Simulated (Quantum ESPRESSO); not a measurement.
# Monolayer H-WS2: surface electronic structure, part 3 of 8

Wanted: the bands by layer, the work function or ionisation potential, and valence spectra of monolayer H-WS2.

From the literature, measured:
- Spin–orbit splitting, valence band splitting at K: 0.42 eV (k-resolved PEEM (microARPES), EDC fits; transferred single layer on hBN flake, annealed in UHV). “Imaging microscopic electronic contrasts at the interface of single-layer WS2 with oxide and boron nitride substrates”, 2019, arxiv:1903.10400.
- Band energy, valence band maximum at K above the local valence band maximum at Gamma: 0.2 eV (k-resolved PEEM (microARPES), EDC fits; transferred single layer; same offset found on SiO2, TiO2 and hBN; one value quoted for all three substrates (hBN, SiO2, TiO2); bands strongly broadened on the oxides). “Imaging microscopic electronic contrasts at the interface of single-layer WS2 with oxide and boron nitride substrates”, 2019, arxiv:1903.10400.
- Spin–orbit splitting, valence band maximum at K, twist angle 33 deg: 440 meV (nano-ARPES; CVD monolayer flake 1 transferred onto epitaxial graphene; 70 K; Transferred flake on graphene, tensile strain inferred from DFT comparison; splitting varies with twist angle). “Strain and Spin-Orbit Coupling Engineering in Twisted WS2/Graphene Heterobilayer”, 2021, pmc:8625993.

Quantum ESPRESSO 7.5; DFT, PBEsol, plane waves, ultrasoft GBRV pseudopotentials, scalar-relativistic (the session's first sound run).

So far, gap on the k-mesh (eV): step 2 (the crystal that the slab is cut from) 1.30; step 3 (relaxing the atoms) 1.97.

## Step 4: Self-consistent run

The self-consistent run comes first.

The input, scf.in:

```
&control
  calculation = 'scf'
  prefix = 'pes'
  outdir = './tmp'
  pseudo_dir = './pp'
  tprnfor = .true.
/
&system
  ibrav = 0
  nat = 3
  ntyp = 2
  ecutwfc = 40.0
  ecutrho = 200.0
  occupations = 'smearing'
  nbnd = 21
  smearing = 'fd'
  degauss = 0.00147
/
&electrons
  conv_thr = 1.8e-08
  mixing_beta = 0.3
  electron_maxstep = 120
  mixing_mode = 'local-TF'
/
ATOMIC_SPECIES
S 32.0600 s_pbesol_v1.4.uspp.F.UPF
W 183.8400 w_pbesol_v1.2.uspp.F.UPF
CELL_PARAMETERS angstrom
 3.115323030 -0.000000000 0.000000000
 -1.557661520 2.697948890 0.000000000
 0.000000000 0.000000000 18.127251890
ATOMIC_POSITIONS crystal
S 0.666666670 0.333333330 0.587055030
W 0.333333330 0.666666670 0.500067130
S 0.666666670 0.333333330 0.413079490
K_POINTS automatic
12 12 1 0 0 0
```

Started as:

```sh
$ OMP_NUM_THREADS=1 mpirun -n 4 pw.x -nk 4 -in scf.in > scf.out
```

The log of the run:

```text
[banner, memory and clock lines left out]
Program PWSCF v.7.5 starts

          URL

     Message from routine setup:
     using ibrav=0 with symmetry is DISCOURAGED, use correct ibrav instead

     G-vector sticks info

     bravais-lattice index     =            0
     lattice parameter (alat)  =       5.8871  a.u.
     unit-cell volume          =    1028.1711 (a.u.)^3
     number of atoms/cell      =            3
     number of atomic types    =            2
     number of electrons       =        26.00
     number of Kohn-Sham states=           21
     kinetic-energy cutoff     =      40.0000  Ry
     charge density cutoff     =     200.0000  Ry
     scf convergence threshold =      1.8E-08
     mixing beta               =       0.3000
     number of iterations used =            8  local-TF  mixing
     Exchange-correlation= SLA  PW   PSX  PSC
                           (   1   4  10   8   0   0   0)

     celldm(1)=   5.887107  celldm(2)=   0.000000  celldm(3)=   0.000000
     celldm(4)=   0.000000  celldm(5)=   0.000000  celldm(6)=   0.000000

     crystal axes: (cart. coord. in units of alat)
               a(1) = (   1.000000  -0.000000   0.000000 )
               a(2) = (  -0.500000   0.866025   0.000000 )
               a(3) = (   0.000000   0.000000   5.818739 )

     reciprocal axes: (cart. coord. in units 2 pi/alat)
               b(1) = (  1.000000  0.577350 -0.000000 )
               b(2) = (  0.000000  1.154701 -0.000000 )
               b(3) = ( -0.000000 -0.000000  0.171859 )

     PseudoPot. # 1 for S  read from file:
     ./pp/s_pbesol_v1.4.uspp.F.UPF
     Pseudo is Ultrasoft + core correction, Zval =  6.0
     Generated by new atomic code, or converted to UPF format
     Using radial grid of  907 points,  6 beta functions with:
                l(1) =   0
                l(2) =   0
                l(3) =   1
                l(4) =   1
                l(5) =   2
                l(6) =   2
     Q(r) pseudized with  8 coefficients,  rinner =    1.300   1.300   1.300
                                                       1.300   1.300

     PseudoPot. # 2 for W  read from file:
     ./pp/w_pbesol_v1.2.uspp.F.UPF
     Pseudo is Ultrasoft + core correction, Zval = 14.0
     Generated by new atomic code, or converted to UPF format
     Using radial grid of  923 points,  8 beta functions with:
                l(1) =   0
                l(2) =   0
                l(3) =   0
                l(4) =   1
                l(5) =   1
                l(6) =   2
                l(7) =   2
                l(8) =   3
     Q(r) pseudized with  6 coefficients,  rinner =    1.350   1.350   1.350
                                                       1.350   1.350   1.350
                                                       1.350

     atomic species   valence    mass     pseudopotential
     S                 6.00    32.06000     S ( 1.00)
     W                14.00   183.84000     W ( 1.00)

      6 Sym. Ops. (no inversion) found

   Cartesian axes

     site n.     atom                  positions (alat units)
         1        S      tau(   1) = (   0.5000000   0.2886751   3.4159201  )
         2        W      tau(   2) = (  -0.0000000   0.5773503   2.9097602  )
         3        S      tau(   3) = (   0.5000000   0.2886751   2.4036018  )

     number of k points=    19  Fermi-Dirac smearing, width (Ry)=  0.0015
                       cart. coord. in units 2pi/alat
        k(    1) = (   0.0000000   0.0000000   0.0000000), wk =   0.0138889
        k(    2) = (   0.0000000   0.0962250   0.0000000), wk =   0.0833333
        k(    3) = (   0.0000000   0.1924501   0.0000000), wk =   0.0833333
        k(    4) = (   0.0000000   0.2886751   0.0000000), wk =   0.0833333
        k(    5) = (   0.0000000   0.3849002   0.0000000), wk =   0.0833333
        k(    6) = (   0.0000000   0.4811252   0.0000000), wk =   0.0833333
        k(    7) = (   0.0000000  -0.5773503   0.0000000), wk =   0.0416667
        k(    8) = (   0.0833333   0.1443376   0.0000000), wk =   0.0833333
        k(    9) = (   0.0833333   0.2405626   0.0000000), wk =   0.1666667
        k(   10) = (   0.0833333   0.3367877   0.0000000), wk =   0.1666667
        k(   11) = (   0.0833333   0.4330127   0.0000000), wk =   0.1666667
        k(   12) = (   0.0833333   0.5292377   0.0000000), wk =   0.1666667
        k(   13) = (   0.1666667   0.2886751   0.0000000), wk =   0.0833333
        k(   14) = (   0.1666667   0.3849002   0.0000000), wk =   0.1666667
        k(   15) = (   0.1666667   0.4811252   0.0000000), wk =   0.1666667
        k(   16) = (   0.1666667   0.5773503   0.0000000), wk =   0.0833333
        k(   17) = (   0.2500000   0.4330127   0.0000000), wk =   0.0833333
        k(   18) = (   0.2500000   0.5292377   0.0000000), wk =   0.1666667
        k(   19) = (   0.3333333   0.5773503   0.0000000), wk =   0.0277778

     Dense  grid:    49061 G-vectors     FFT dimensions: (  27,  27, 160)

     Smooth grid:    35147 G-vectors     FFT dimensions: (  24,  24, 144)

     Initial potential from superposition of free atoms

     starting charge      25.8996, renormalised to      26.0000

     negative rho (up, down):  6.457E-02 0.000E+00
     Starting wfcs are   21 randomized atomic wfcs

     per-process dynamical memory:    48.4 Mb

     Self-consistent Calculation

     iteration #  1     ecut=    40.00 Ry     beta= 0.30
     Davidson diagonalization with overlap
     ethr =  1.00E-02,  avg # of iterations =  6.9

     Threshold (ethr) on eigenvalues was too large:
     Diagonalizing with lowered threshold

     Davidson diagonalization with overlap
     ethr =  3.17E-04,  avg # of iterations =  4.9

     negative rho (up, down):  6.428E-02 0.000E+00

     total energy              =    -207.27781310 Ry
     estimated scf accuracy    <       0.09439900 Ry

     iteration #  2     ecut=    40.00 Ry     beta= 0.30
     Davidson diagonalization with overlap
     ethr =  3.63E-04,  avg # of iterations =  1.0

     negative rho (up, down):  6.523E-02 0.000E+00

     total energy              =    -207.25149567 Ry
     estimated scf accuracy    <       0.06163945 Ry

     iteration #  3     ecut=    40.00 Ry     beta= 0.30
     Davidson diagonalization with overlap
     ethr =  2.37E-04,  avg # of iterations =  2.0

     negative rho (up, down):  6.706E-02 0.000E+00

     total energy              =    -207.25947686 Ry
     estimated scf accuracy    <       0.01267066 Ry

     iteration #  4     ecut=    40.00 Ry     beta= 0.30
     Davidson diagonalization with overlap
     ethr =  4.87E-05,  avg # of iterations =  4.7

     negative rho (up, down):  6.805E-02 0.000E+00

     total energy              =    -207.25799575 Ry
     estimated scf accuracy    <       0.00810436 Ry

     iteration #  5     ecut=    40.00 Ry     beta= 0.30
     Davidson diagonalization with overlap
     ethr =  3.12E-05,  avg # of iterations =  3.8

     negative rho (up, down):  6.722E-02 0.000E+00

     total energy              =    -207.25851202 Ry
     estimated scf accuracy    <       0.00132462 Ry

     iteration #  6     ecut=    40.00 Ry     beta= 0.30
     Davidson diagonalization with overlap
     ethr =  5.09E-06,  avg # of iterations =  6.6

     negative rho (up, down):  6.724E-02 0.000E+00

     total energy              =    -207.25846472 Ry
     estimated scf accuracy    <       0.00064178 Ry

     iteration #  7     ecut=    40.00 Ry     beta= 0.30
     Davidson diagonalization with overlap
     ethr =  2.47E-06,  avg # of iterations =  3.9

     negative rho (up, down):  6.815E-02 0.000E+00

     total energy              =    -207.25844633 Ry
     estimated scf accuracy    <       0.00038307 Ry

     iteration #  8     ecut=    40.00 Ry     beta= 0.30
     Davidson diagonalization with overlap
     ethr =  1.47E-06,  avg # of iterations =  5.2

     negative rho (up, down):  6.783E-02 0.000E+00

     total energy              =    -207.25840082 Ry
     estimated scf accuracy    <       0.00025932 Ry

     iteration #  9     ecut=    40.00 Ry     beta= 0.30
     Davidson diagonalization with overlap
     ethr =  9.97E-07,  avg # of iterations =  1.6

     negative rho (up, down):  6.835E-02 0.000E+00

     total energy              =    -207.25851149 Ry
     estimated scf accuracy    <       0.00005331 Ry

     iteration # 10     ecut=    40.00 Ry     beta= 0.30
     Davidson diagonalization with overlap
     ethr =  2.05E-07,  avg # of iterations =  5.0

     negative rho (up, down):  6.810E-02 0.000E+00

     total energy              =    -207.25851444 Ry
     estimated scf accuracy    <       0.00000299 Ry

     iteration # 11     ecut=    40.00 Ry     beta= 0.30
     Davidson diagonalization with overlap
     ethr =  1.15E-08,  avg # of iterations =  3.9

     negative rho (up, down):  6.763E-02 0.000E+00

     total energy              =    -207.25851760 Ry
     estimated scf accuracy    <       0.00000210 Ry

     iteration # 12     ecut=    40.00 Ry     beta= 0.30
     Davidson diagonalization with overlap
     ethr =  8.09E-09,  avg # of iterations =  2.7

     negative rho (up, down):  6.770E-02 0.000E+00

     total energy              =    -207.25851782 Ry
     estimated scf accuracy    <       0.00000020 Ry

     iteration # 13     ecut=    40.00 Ry     beta= 0.30
     Davidson diagonalization with overlap
     ethr =  7.83E-10,  avg # of iterations =  2.9

     negative rho (up, down):  6.771E-02 0.000E+00

     End of self-consistent calculation

          k = 0.0000 0.0000 0.0000 (  4335 PWs)   bands (ev):

   -73.7553 -38.0557 -37.8206 -37.8206 -14.8640 -13.1709  -6.4821  -2.6581
    -2.6581  -2.1667  -1.3495  -1.3495  -0.1178   3.2044   3.2044   3.3499
     3.3499   5.0860   5.4681   5.7079   6.3960

          k = 0.0000 0.0962 0.0000 (  4333 PWs)   bands (ev):

   -73.7538 -38.0505 -37.8494 -37.8273 -14.7384 -13.1234  -6.3327  -2.9766
    -2.5337  -2.5151  -1.5469  -1.2246  -0.1543   3.0110   3.0891   3.2359
     3.4322   5.2749   5.6126   6.1173   6.6854

          k = 0.0000 0.1925 0.0000 (  4348 PWs)   bands (ev):

   -73.7496 -38.0363 -37.9280 -37.8453 -14.3801 -12.9881  -5.9321  -3.7086
    -3.1651  -2.1919  -2.0031  -1.2792  -0.3695   2.5012   2.9942   3.0878
     3.9452   5.7162   6.0325   6.6942   7.7055

          k = 0.0000 0.2887 0.0000 (  4382 PWs)   bands (ev):

   -73.7439 -38.0342 -38.0165 -37.8702 -13.8448 -12.7880  -5.5364  -4.3970
    -3.8871  -2.5047  -1.7306  -1.5872  -0.8483   2.4054   2.8251   3.4372
     4.4577   6.3677   6.6771   7.1983   8.1021

          k = 0.0000 0.3849 0.0000 (  4406 PWs)   bands (ev):

   -73.7382 -38.1383 -37.9968 -37.8948 -13.2325 -12.5661  -5.8281  -4.5733
    -4.4429  -2.9213  -1.8931  -1.3049  -1.1916   2.7322   2.8832   3.8910
     4.8088   6.8563   7.3254   7.4242   8.1651

          k = 0.0000 0.4811 0.0000 (  4400 PWs)   bands (ev):

   -73.7340 -38.2128 -37.9821 -37.9129 -12.7064 -12.3857  -6.3704  -5.0781
    -4.3975  -3.1899  -2.0748  -1.0436  -1.0435   3.1355   3.2586   4.1565
     4.9852   6.0366   7.5670   7.8199   8.9262

          k = 0.0000-0.5774 0.0000 (  4404 PWs)   bands (ev):

   -73.7324 -38.2402 -37.9766 -37.9193 -12.4889 -12.3150  -6.6032  -5.2651
    -4.4336  -3.2821  -2.1313  -0.9630  -0.8528   3.2908   3.6314   4.2137
     5.0357   5.3903   7.6833   8.0386   9.3371

          k = 0.0833 0.1443 0.0000 (  4334 PWs)   bands (ev):

   -73.7509 -38.0407 -37.9016 -37.8410 -14.4963 -13.0318  -6.0537  -3.4902
    -2.9399  -2.3132  -2.0156  -1.1075  -0.2772   2.6180   2.9850   3.0337
     3.8451   5.5801   5.8970   6.5697   7.4250

          k = 0.0833 0.2406 0.0000 (  4371 PWs)   bands (ev):

[...]
4.4031   6.1353   6.4414   7.1106   8.3192

          k = 0.0833 0.3368 0.0000 (  4385 PWs)   bands (ev):

[...]
4.8148   6.8820   7.1563   7.5784   8.1057

          k = 0.0833 0.4330 0.0000 (  4388 PWs)   bands (ev):

[...]
4.9143   6.7427   7.7443   7.7605   8.6021

          k = 0.0833 0.5292 0.0000 (  4406 PWs)   bands (ev):

[...]
4.7162   5.7228   8.1880   8.2475   9.3177

          k = 0.1667 0.2887 0.0000 (  4400 PWs)   bands (ev):

[...]
4.8955   6.8115   7.0909   7.7528   8.3389

          k = 0.1667 0.3849 0.0000 (  4398 PWs)   bands (ev):

[...]
5.1596   7.5072   7.7396   7.8713   8.5069

          k = 0.1667 0.4811 0.0000 (  4413 PWs)   bands (ev):

[...]
5.1694   6.5045   8.4205   8.6245   9.2863

          k = 0.1667 0.5774 0.0000 (  4424 PWs)   bands (ev):

   -73.7311 -38.2060 -37.9856 -37.9723 -12.3255 -12.2226  -6.1793  -5.5389
    -4.2920  -3.4059  -2.6752  -2.1201  -0.2917   2.9317   3.9446   3.9565
     5.1143   5.8956   8.8115   9.4860   9.4977

          k = 0.2500 0.4330 0.0000 (  4402 PWs)   bands (ev):

   -73.7324 -38.1629 -37.9998 -37.9767 -12.5270 -12.2837  -5.7688  -5.3350
    -4.0442  -3.5610  -3.2801  -1.8455  -0.4679   2.6409   3.5473   3.7630
     5.4952   7.0770   8.2224   8.6682   8.9999

          k = 0.2500 0.5292 0.0000 (  4413 PWs)   bands (ev):

   -73.7303 -38.1679 -38.0422 -37.9693 -12.2310 -12.1655  -5.7455  -5.7259
    -4.2211  -3.5480  -3.3745  -2.1818  -0.1170   2.5559   3.5059   4.1094
     5.7490   6.5174   7.9639   9.2884   9.9444

          k = 0.3333 0.5774 0.0000 (  4416 PWs)   bands (ev):

   -73.7296 -38.1339 -38.0937 -37.9668 -12.1231 -12.1148  -5.8898  -5.4181
    -4.5360  -3.7816  -3.2483  -2.3508   0.1423   2.2235   3.3617   4.3456
     6.0591   6.7262   7.3766   9.4477  10.7535

     the Fermi energy is     1.6666 ev

!    total energy              =    -207.25851788 Ry
     estimated scf accuracy    <          7.1E-09 Ry
     smearing contrib. (-TS)   =      -0.00000000 Ry
     internal energy E=F+TS    =    -207.25851788 Ry

     The total energy is F=E-TS. E is the sum of the following terms:
     one-electron contribution =    -992.67876504 Ry
     hartree contribution      =     496.76182097 Ry
     xc contribution           =     -57.87790297 Ry
     ewald contribution        =     346.53632917 Ry

     convergence has been achieved in  13 iterations

     negative rho (up, down):  6.771E-02 0.000E+00

     Forces acting on atoms (cartesian axes, Ry/au):

     atom    1 type  1   force =     0.00000000    0.00000000    0.00229408
     atom    2 type  2   force =     0.00000000    0.00000000    0.00000279
     atom    3 type  1   force =     0.00000000   -0.00000000   -0.00229687

     Total force =     0.003246     Total SCF correction =     0.000122

     XML data file, charge density, pseudopotentials, collected wavefunctions

                                        0.00s GPU  (     324 calls)
```

Wall time 16 s (4 MPI ranks of Arm Neoverse V2, shared host).

This step gave:

```
free energy  : -2819.8958 eV
Fermi energy : 1.667 eV
```

## Step 5: Planar potential and vacuum level

pp.x writes the bare plus Hartree potential and average.x takes its planar mean, whose flat part in the vacuum is the vacuum level.

The input, pp.in:

```
&inputpp
  prefix = 'pes'
  outdir = './tmp'
  filplot = 'v.dat'
  plot_num = 11
/
```

The input, average.in:

```
1
v.dat
1.0
400
3
3.779
```

Started as:

```sh
$ OMP_NUM_THREADS=1 pp.x -in pp.in > pp.out
$ OMP_NUM_THREADS=1 average.x < average.in > average.out
```

The log of the run:

```text
[banner, memory and clock lines left out]
Program POST-PROC v.7.5 starts

          URL

     ./tmp/pes.save/

     IMPORTANT: XC functional enforced from input :
     Exchange-correlation= PBESOL
                           (   1   4  10   8   0   0   0)
     Any further DFT definition will be discarded
     Please, verify this is what you really want

     G-vector sticks info

     negative rho (up, down):  6.771E-02 0.000E+00

     Calling punch_plot, plot_num =  11
     Writing data to file  v.dat
     Message from routine chdens:
     namelist plot not found or invalid, exiting
```

Wall time 2.1 s (1 MPI rank).

Numbers from this step:

| Quantity | Value |
| --- | --- |
| ionisation potential, upper face | 5.693 eV |
| upper vacuum level less the lowest empty level (Kohn–Sham affinity) | 3.726 eV |
| ionisation potential, lower face | 5.693 eV |

From the valence-band maximum. Planar mean, electrostatic potential against z:

```csv
z (Å),"planar mean, electrostatic potential (eV)"
0.0,5.69
0.5,5.69
1.0,5.69
1.5,5.69
2.0,5.69
2.5,5.69
3.0,5.69
3.5,5.69
4.0,5.69
4.5,5.69
5.0,5.67
5.5,5.59
6.0,5.22
6.5,3.35
7.0,-5.05
7.5,-14.3
8.0,-7.90
8.5,-8.62
9.0,-12.6
9.5,-10.1
10.0,-6.54
10.5,-13.8
11.0,-8.62
11.5,2.17
12.0,4.98
12.5,5.55
13.0,5.66
13.5,5.69
14.0,5.69
14.5,5.69
15.0,5.69
15.5,5.69
16.0,5.69
16.5,5.69
17.0,5.69
17.5,5.69
18.0,5.69
```

(Continued in part 4 of 8.)

[Logs are printed without paths, hosts, clocks, repeated set-up lines and the standing remarks that a program may print on its own settings, such as how far it seeks lower states.]

[Hosts, paths, dates, database ids (printed as entryN), source tags and the programs' standing remarks are cut or masked in the printed files.]

[Maps of the electrostatic potential energy from the unnamed code leave out the sawtooth potential of an applied field or a dipole correction, so their vacuum need not be flat; work functions include it.]
